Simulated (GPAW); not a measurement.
# The Cu K excitation threshold of Cu2O (Cuprite, Pn-3m) under uniform strain

For each volume the threshold was computed as E(hole) − E(ground) plus the lowest empty eigenvalue of the hole cell (GPAW, PBE + U, 12-atom cell, total energies on 4×4×4 k points, the eigenvalue on 6×6×6, hole spin-polarised). The values are raw; only their change is used. The threshold is the spectrum's zero, where absorption may be weak, not the visible edge.

| volume | ln(V/V₀) | threshold (eV) |
| --- | --- | --- |
| V × 0.94 | -0.06188 | 8979.485 |
| V × 0.97 | -0.03046 | 8979.332 |
| V × 1 | +0.00000 | 8979.193 |
| V × 1.03 | +0.02956 | 8979.065 |
| V × 1.06 | +0.05827 | ? |

The database entry behind the starting cell differs from later determinations by our own check (0.1 to 0.3 % short, probably kX units), so it need not match the best structure at ambient conditions.

Q: Fit a straight line in ln(V/V₀), give its slope, and predict the threshold at V × 1.06.

The means of the given rows are x̄ = -0.01570 and Ē = 8979.269 eV. Σ(x − x̄)(E − Ē) = -0.02133 and Σ(x − x̄)² = 0.004645, so the slope is -4.59 eV, and the line passes the given rows within 0.005 eV. At x = +0.05827 it gives 8979.269 + (-4.59) × (+0.07397) = 8978.929 eV. The run gives 8978.948 eV, a miss of -0.019 eV over a total move of -0.537 eV. The slope is the clamped-ion volume deformation potential of the lowest empty level of the hole cell on this mesh (the hole may pull it below the band edge) against the Cu 1s level, with the hole's relaxation included: the threshold falls by 0.046 eV for 1 % of expansion. The charged cell's image error also scales with the cell's size and isn't taken out.

Wall times in the study that this comes from, which may hold more runs than are used here (GPAW, PBE+U, spin-polarised, Cu2O, cutoff 500 eV), all on 4 MPI ranks of Intel Xeon Platinum 8488C (Sapphire Rapids), shared host:

| run | atoms | k-mesh | spectrum's k-mesh | empty bands | core hole | wall time |
| --- | --- | --- | --- | --- | --- | --- |
| SCF | 6 | 6×6×6 | – | – | – | 44 s |
| core-level spectrum | 12 | 4×4×4 | 6×6×6 | 95 | FCH | 5 min |
| core-level spectrum | 12 | 4×4×4 | 6×6×6 | 89 | FCH | 4.6 min |
| core-level spectrum | 12 | 4×4×4 | 6×6×6 | 92 | FCH | 4.9 min |
| core-level spectrum | 12 | 4×4×4 | 6×6×6 | 98 | FCH | 5 min |
| core-level spectrum | 12 | 4×4×4 | 6×6×6 | 100 | FCH | 5.1 min |

[Hosts, paths, dates, database ids (printed as entryN), source tags and the programs' standing remarks are cut or masked in the printed files.]

[Lists of maxima count a maximum above −3 eV only where it reaches 4 % of the highest in the window and stands out from its surroundings by 2 % of it (1.5 % where it reaches 55 %); shoulders and weaker maxima are passed over, and of the rest the first, up to two pre-edge ones and the few strongest are named.]
